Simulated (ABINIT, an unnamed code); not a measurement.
# Quasiparticle gap of B2O3 (Cmc2_1) in ABINIT, part 3 of 3

Aim: the G0W0 gap of B2O3 (Cmc2_1) on LDA, step by step.

ABINIT 10.8.3; LDA and many-body steps on it, plane waves. Known limits of the many-body steps: not at the basis limit; coarse k mesh.

So far. Step 3 (Bands along the symmetry lines): The gap is 8.453 eV, +0.019 eV from the run before at this level. Step 4 (Empty states on the mesh, 3×3×2 mesh, 66 bands): On this mesh the gap is 8.480 eV. The earlier step found 8.434 eV, so this mesh misses an edge.

## 5. Screening, 3×3×2 mesh, 60 bands, screening to 98 eV

The RPA dielectric matrix is built and inverted for each q.

This step: RPA screening on LDA, plane waves, norm-conserving pseudopotentials.

File run.abi:

```
acell 3*1.0 Angstrom
rprim 
  3.908652957500 -2.309224812200 0.000000000000
  3.908652957500 2.309224812200 0.000000000000
  0.000000000000 0.000000000000 4.133428500000
ntypat 2
znucl 5 8
natom 10
typat 1 1 1 1 2 2 2 2 2 2
xred 
  0.324448730000 0.005559930000 0.432205470000
  0.675551270000 0.994440070000 0.932205470000
  0.005559930000 0.324448730000 0.932205470000
  0.994440070000 0.675551270000 0.432205470000
  0.245118930000 0.754881070000 0.499814370000
  0.754881070000 0.245118930000 0.999814370000
  0.660523020000 0.921122190000 0.581586350000
  0.339476980000 0.078877810000 0.081586350000
  0.921122190000 0.660523020000 0.081586350000
  0.078877810000 0.339476980000 0.581586350000
pp_dirpath "pseudos"
pseudos "B.upf, O.upf"
ecut 36
ngkpt 3 3 2
nshiftk 1
shiftk 0 0 0
kptopt 1
chksymbreak 0
istwfk *1
occopt 1
irdwfk 1
optdriver 3
nband 60
ecuteps 3.6
inclvkb 2
awtr 1
symchi 1
indata_prefix "in"
outdata_prefix "out"
tmpdata_prefix "tmp"
```

Launch:

```
$ OMP_NUM_THREADS=1 mpirun -n 4 abinit run.abi > log
```

Numbers of over 12 decimals in the logs are rounded to 6 here.

Output:

```text
.Version 10.8.3 of ABINIT. v10.8.2 released Aug 2026.

 Symmetries : space group Cm c 2_1 (# 36); Bravais oC (1-face-center ortho.)
[... echo of the input left out ...]
== DATASET  1 ==================================================================
-   mpi_nproc: 4, omp_nthreads: 1 (-1 if OMP is not activated)

--- !DatasetInfo
iteration_state: {dtset: 1, }
dimensions: {natom: 10, nkpt: 8, mband: 60, nsppol: 1, nspinor: 1, nspden: 1, mpw: 5220, }
cutoff_energies: {ecut:  36.0, pawecutdg:  -1.0, }
electrons: {nelect:   4.80000000E+01, charge:   0.00000000E+00, occopt:   1.00000000E+00, tsmear:   1.00000000E-02, }

 SCREENING: Calculation of the susceptibility and dielectric matrices

 Based on a program developped by R.W. Godby, V. Olevano, G. Onida, and L. Reining.
 Incorporated in ABINIT by V. Olevano, G.-M. Rignanese, and M. Torrent.
.Using double precision arithmetic ; gwpc =  8

[... cell and pseudopotentials left out ...]
--------------------------------------------------------------------------------

 ==== K-mesh for the wavefunctions ====
 Number of points in the irreducible wedge :     8
[... list of points left out ...]
 Together with  4 symmetry operations and time-reversal symmetry
 yields    18 points in the full Brillouin Zone.

 ==== Q-mesh for the screening function ====
 Number of points in the irreducible wedge :     8
[... list of points left out ...]
 Together with  4 symmetry operations and time-reversal symmetry
 yields    18 points in the full Brillouin Zone.

 setmesh: FFT mesh size selected  =    36x   36x   30
          total number of points  =        38880

 vcoul_init : cutoff-mode = AUXILIARY_FUNCTION
 q-points for optical limit:   1
     1)      0.000010    0.000020    0.000030

- screening: taking advantage of time-reversal symmetry
- Maximum band index for partially occupied states nbvw = 24
- Remaining bands to be divided among processors   nbcw = 36
- Number of bands treated by each node ~9

 Number of electrons calculated from density =   48.0000; Expected =   48.0000
 average of density, n =  0.095326
 r_s =    1.3580
 omega_plasma =   29.7825 [eV]

 calculating chi0 at frequencies [eV] :
  1    0.000000E+00    0.000000E+00
  2    0.000000E+00    2.978249E+01

--------------------------------------------------------------------------------
  q-point number  1        q = ( 0.000000, 0.000000, 0.000000) [r.l.u.]
--------------------------------------------------------------------------------
[... chi0 elements left out ...]
 For q-point:  0.000010 0.000020 0.000030
  dielectric constant =   2.9091
  dielectric constant without local fields =   3.0176

  Average fulfillment of the sum rule on Im[epsilon] for q-point    1 :     30.15  [%]
[... wings left out ...]
  q-point number  2        q = ( 0.333333, 0.000000, 0.000000) [r.l.u.]
--------------------------------------------------------------------------------
[... chi0 elements left out ...]
  Average fulfillment of the sum rule on Im[epsilon] for q-point    2 :     43.89  [%]

 [... 6 further q-points ...]
```

Numbers from this step:

| Item | Value |
| --- | --- |
| ε∞ with local fields, on this mesh, along the program's q direction | 2.909 |
| the same without local fields | 3.018 |
| plasma frequency | 29.78 eV |
| plane waves in the screening matrix | 163 |

Local fields lower ε∞ by 4 %. On a Γ-centred mesh this coarse the value itself is usually too large, while a short band sum pulls it down.

## 6. Self-energy, 3×3×2 mesh, 60 bands, screening to 98 eV

The self-energy is evaluated for the states that the input lists, and the levels follow from it, in one-shot runs by the linearised quasiparticle equation.

This step: G0W0 on LDA, plane waves, norm-conserving pseudopotentials.

Edit run.abi of step 5 so:

```diff
@@ -31,8 +31,17 @@
 irdwfk 1
-optdriver 3
+optdriver 4
 nband 60
+gwcalctyp 0
+ecutsigx 36
+symsigma 1
+nkptgw 2
+kptgw 
+  0.0000000000 0.0000000000 0.5000000000
+  0.0000000000 0.0000000000 0.0000000000
+bdgw 
+  23 26
+  23 26
 ecuteps 3.6
-inclvkb 2
-awtr 1
-symchi 1
+irdscr 1
+ppmodel 1
 indata_prefix "in"
```

Output:

```text
.Version 10.8.3 of ABINIT. v10.8.2 released Aug 2026.

 Symmetries : space group Cm c 2_1 (# 36); Bravais oC (1-face-center ortho.)
[... echo of the input left out ...]
== DATASET  1 ==================================================================
-   mpi_nproc: 4, omp_nthreads: 1 (-1 if OMP is not activated)

--- !DatasetInfo
iteration_state: {dtset: 1, }
dimensions: {natom: 10, nkpt: 8, mband: 60, nsppol: 1, nspinor: 1, nspden: 1, mpw: 5220, }
cutoff_energies: {ecut:  36.0, pawecutdg:  -1.0, }
electrons: {nelect:   4.80000000E+01, charge:   0.00000000E+00, occopt:   1.00000000E+00, tsmear:   1.00000000E-02, }

 SIGMA: Calculation of the GW corrections

 Based on a program developped by R.W. Godby, V. Olevano, G. Onida, and L. Reining.
 Incorporated in ABINIT by V. Olevano, G.-M. Rignanese, and M. Torrent.
.Using double precision arithmetic ; gwpc =  8

[... cell and pseudopotentials left out ...]
--------------------------------------------------------------------------------

 ==== K-mesh for the wavefunctions ====
 Number of points in the irreducible wedge :     8
[... list of points left out ...]
 Together with  4 symmetry operations and time-reversal symmetry
 yields    18 points in the full Brillouin Zone.

 ==== Q-mesh for screening function ====
 Number of points in the irreducible wedge :     8
[... list of points left out ...]
 Together with  4 symmetry operations and time-reversal symmetry
 yields    18 points in the full Brillouin Zone.

 vcoul_init : cutoff-mode = AUXILIARY_FUNCTION
 q-points for optical limit:   1
     1)      0.000010    0.000020    0.000030
 setmesh: FFT mesh size selected  =    54x   54x   48
          total number of points  =       139968

 Number of electrons calculated from density =   48.0000; Expected =   48.0000
 average of density, n =  0.095326
 r_s =    1.3580
 omega_plasma =   29.7825 [eV]

 === KS Band Gaps ===
  >>>> For spin  1
   Minimum direct gap =   8.7260 [eV], located at k-point      :   0.0000  0.0000  0.0000
   Fundamental gap    =   8.4803 [eV], Top of valence bands at :   0.0000  0.0000  0.5000
                                       Bottom of conduction at :   0.0000  0.0000  0.0000
 SIGMA fundamental parameters:
 PLASMON POLE MODEL  1
 number of plane-waves for SigmaX                 5217
 number of plane-waves for SigmaC and W            163
 number of plane-waves for wavefunctions          5217
 number of bands                                    60
 number of independent spin polarizations            1
 number of spinorial components                      1
 number of k-points in IBZ                           8
 number of q-points in IBZ                           8
 number of symmetry operations                       4
 number of k-points in BZ                           18
 number of q-points in BZ                           18
 number of frequencies for dSigma/dE                 9
 frequency step for dSigma/dE [eV]                0.25
 number of omega for Sigma on real axis              0
 max omega for Sigma on real axis  [eV]           0.00
 zcut for avoiding poles [eV]                     0.10

 EPSILON^-1 parameters (SCR file):
 dimension of the eps^-1 matrix on file            163
 dimension of the eps^-1 matrix used               163
 number of plane-waves for wavefunctions          5217
 number of bands                                    60
 number of q-points in IBZ                           8
 number of frequencies                               2
 number of real frequencies                          1
 number of imag frequencies                          1

 matrix elements of self-energy operator (all in [eV])

 Perturbative Calculation

--- !SelfEnergy_ee
iteration_state: {dtset: 1, }
kpoint     : [   0.000,    0.000,    0.500, ]
spin       : 1
KS_gap     :    8.902
QP_gap     :   12.428
Delta_QP_KS:    3.526
data: !SigmaeeData |
     Band     E0 <VxcDFT>   SigX SigC(E0)      Z dSigC/dE  Sig(E)    E-E0       E
       23   2.829 -20.333 -26.297   4.911   0.826  -0.211 -21.203  -0.870   1.959
       24   2.829 -20.333 -26.297   4.911   0.826  -0.211 -21.203  -0.870   1.959
       25  11.732 -14.103  -7.502  -3.524   0.863  -0.159 -11.448   2.656  14.387
       26  11.732 -14.103  -7.502  -3.524   0.863  -0.159 -11.448   2.656  14.387

--- !SelfEnergy_ee
iteration_state: {dtset: 1, }
kpoint     : [   0.000,    0.000,    0.000, ]
spin       : 1
KS_gap     :    8.726
QP_gap     :   11.665
Delta_QP_KS:    2.939
data: !SigmaeeData |
     Band     E0 <VxcDFT>   SigX SigC(E0)      Z dSigC/dE  Sig(E)    E-E0       E
       23   2.556 -19.749 -25.747   4.864   0.827  -0.209 -20.687  -0.938   1.618
       24   2.584 -20.087 -25.786   4.665   0.827  -0.209 -20.943  -0.856   1.728
       25  11.310 -12.945  -7.364  -3.192   0.872  -0.147 -10.862   2.083  13.393
       26  11.836 -13.185  -6.755  -3.219   0.868  -0.152 -10.398   2.787  14.623

== END DATASET(S) ==============================================================
================================================================================

 -outvars: echo values of variables after computation  --------
           etotal      0.0000000000E+00
            nband          60
             nkpt           8
          spgroup          36
 [... the other variables as echoed above ...]

 Calculation completed.
```

Numbers from this step:

```
G0W0 gap on the points computed              : 11.43 eV
starting gap on the mesh                     : 8.480 eV
k of the valence top                         : 0, 0, 0.5
k of the conduction bottom                   : 0, 0, 0
Z at the valence top                         : 0.826
Z at the conduction bottom                   : 0.872
least direct G0W0 gap on the computed points : 11.67 eV
```

The gap on the mesh goes from 8.48 eV to 11.43 eV, a correction of +2.95 eV. The start differs from the 8.43 eV found before because the two sample other k points.

Limits: finite bands, cutoff and mesh; coarse k mesh. v1 is the top filled band, c1 the lowest empty one. The levels before and after the correction (eV, zero at the valence-band top of each column):

```csv
,conduction bottom,valence top
Kohn-Sham,8.48,0.00
G0W0,11.43,0.00
```

```csv
,level,energy (eV)
Kohn-Sham,(0 0 0.5) v2-v1,0.000
Kohn-Sham,(0 0 0.5) c1-c2,8.902
Kohn-Sham,Γ v2,-0.273
Kohn-Sham,Γ v1,-0.245
Kohn-Sham,Γ c1,8.480
Kohn-Sham,Γ c2,9.007
G0W0,(0 0 0.5) v2-v1,0.000
G0W0,(0 0 0.5) c1-c2,12.428
G0W0,Γ v2,-0.341
G0W0,Γ v1,-0.231
G0W0,Γ c1,11.434
G0W0,Γ c2,12.664
```

## 8. Summary of results

| Item | Value |
| --- | --- |
| LDA gap | 8.43 eV, indirect |
| G0W0 gap on the mesh | 11.43 eV |
| G0W0 gap over the zone (rigid shift) | 11.39 eV |
| GW settings | 3×3×2 mesh, 60 bands, screening to 98 eV, Godby-Needs plasmon pole |
| known limits | not at the basis limit; coarse k mesh |

G0W0 moves the gap on the mesh from 8.48 eV to 11.43 eV (+2.95 eV), with Z of 0.83 and 0.87 at the edges. The mesh misses the band edges by 0.05 eV in all; a rigid shift gives 11.39 eV for the zone. Local fields lower the RPA ε∞ on this mesh from 3.02 to 2.91; a Γ-centred mesh this coarse tends to raise both, most where the direct gap is narrow, while a short band sum lowers them. Only 2 of the mesh's irreducible points were corrected, so a valley elsewhere could overtake. The dearest step here is «ground state». Bands and cutoff are finite, so the gap is not at the basis limit. The miss can reach some tenths of an eV and take either sign; the mesh is an error of its own. In the G0W0 run levels were corrected at 2 k points alone, so a gap called «on the mesh» is the least over those, and an edge elsewhere would be missed. The 3×3×2 mesh is coarse for this cell, which bears on the long-range parts of exchange and screening.

[Paths, hosts, dates, memory and timing lines, banners, echoed tables and standing remarks are left out of the program output.]

[Logs are printed without paths, hosts, clocks, repeated set-up lines and the standing remarks that a program may print on its own settings, such as how far it seeks lower states.]

[Runs of the session that timed out or met a known fault of the program may be left out.]

[Hosts, paths, dates, database ids (printed as entryN), source tags and the programs' standing remarks are cut or masked in the printed files.]

[G0W0 gaps are taken among the corrected bands and points alone; a level outside them can change the order at an edge.]

[Where the unnamed code stands beside ABINIT at settings called matched, ABINIT's density can come from a denser mesh and the files from another edition; pairs whose starting gaps differed by over 0.03 eV were left out, so agreement reads better than it is.]
